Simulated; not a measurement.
**HfO2 (Fm-3m): birefringence under uniaxial strain**

Cubic HfO2 (Fm-3m) is strained along the cube axis z = [001] with x and y held fixed, and the static electronic response is computed along x and z.

The structure is cubic, space group Fm-3m (No. 225). The conventional cell has a = 5.115 Å, b = 5.115 Å, c = 5.115 Å, α = 90.00°, β = 90.00°, γ = 90.00°. Hf on site a is surrounded by 8 O at 2.21 Å. Around O on site c lie 4 Hf at 2.21 Å.

Method: PBE, independent particles, k-mesh 8×8×8 with interpolation inside its cells, Gaussian parameter 0.1 eV.

Launch of the response step: `dft run input.yaml --threads 4 --pin off --max-ram 8192MiB --backend cpu --events-out ev --progress --plain --runs-dir out`. The series took 63 s in all, on 4 threads of Arm Neoverse V2, with other jobs on the host.

```tsv
strain along z (%)	ε∞ along x	ε∞ along z	ε_z − ε_x
-2.0	5.5353	5.3869	-0.1483
-1.0	?	?	?
+0.0	5.4932	5.4932	+0.0000
+1.0	5.4763	5.5525	+0.0762
+2.0	5.4620	5.6165	+0.1545
+3.0	5.4503	5.6848	+0.2346
```

To first order the splitting is linear in the strain, ε_z − ε_x = −ε² (p₁₁ − p₁₂) · strain.

Working, on the rows shown:

| x = strain | y = ε_z − ε_x |
| --- | --- |
| -0.02 | -0.1483 |
| 0 | 0 |
| 0.01 | 0.0762 |
| 0.02 | 0.1545 |
| 0.03 | 0.2346 |

Means: x̄ = 0.008, ȳ = 0.0634. Σ(x − x̄)(y − ȳ) = 0.01132, Σ(x − x̄)² = 0.00148. Slope = 0.01132 / 0.00148 = 7.649; intercept = ȳ − slope · x̄ = 0.0022108. The line misses the rows shown by at most 0.0029.

**Question.** Fill in the last column of the withheld row.

**Answer.** At x = -0.01 the line gives y = -0.074276. The run gave -0.0748, so the interpolation is off by 0.00052, 0.1 % of the range in the table.

Between the rows on either side of x = 0 the slope is (0.0762 − -0.0748) / (0.01 − (-0.01)) = 7.55. So p₁₁ − p₁₂ = −7.55 / 5.49² = -0.250, and 1 % of strain gives n_z − n_x = +0.0161. These are long-wavelength values at fixed fractional positions; over small gaps they hang strongly on the gap. Excitons are left out and so are local fields; PBE gaps are as a rule too small. Spin-orbit coupling is left out.

[Logs are printed without paths, hosts, clocks, repeated set-up lines and the standing remarks that a program may print on its own settings, such as how far it seeks lower states.]
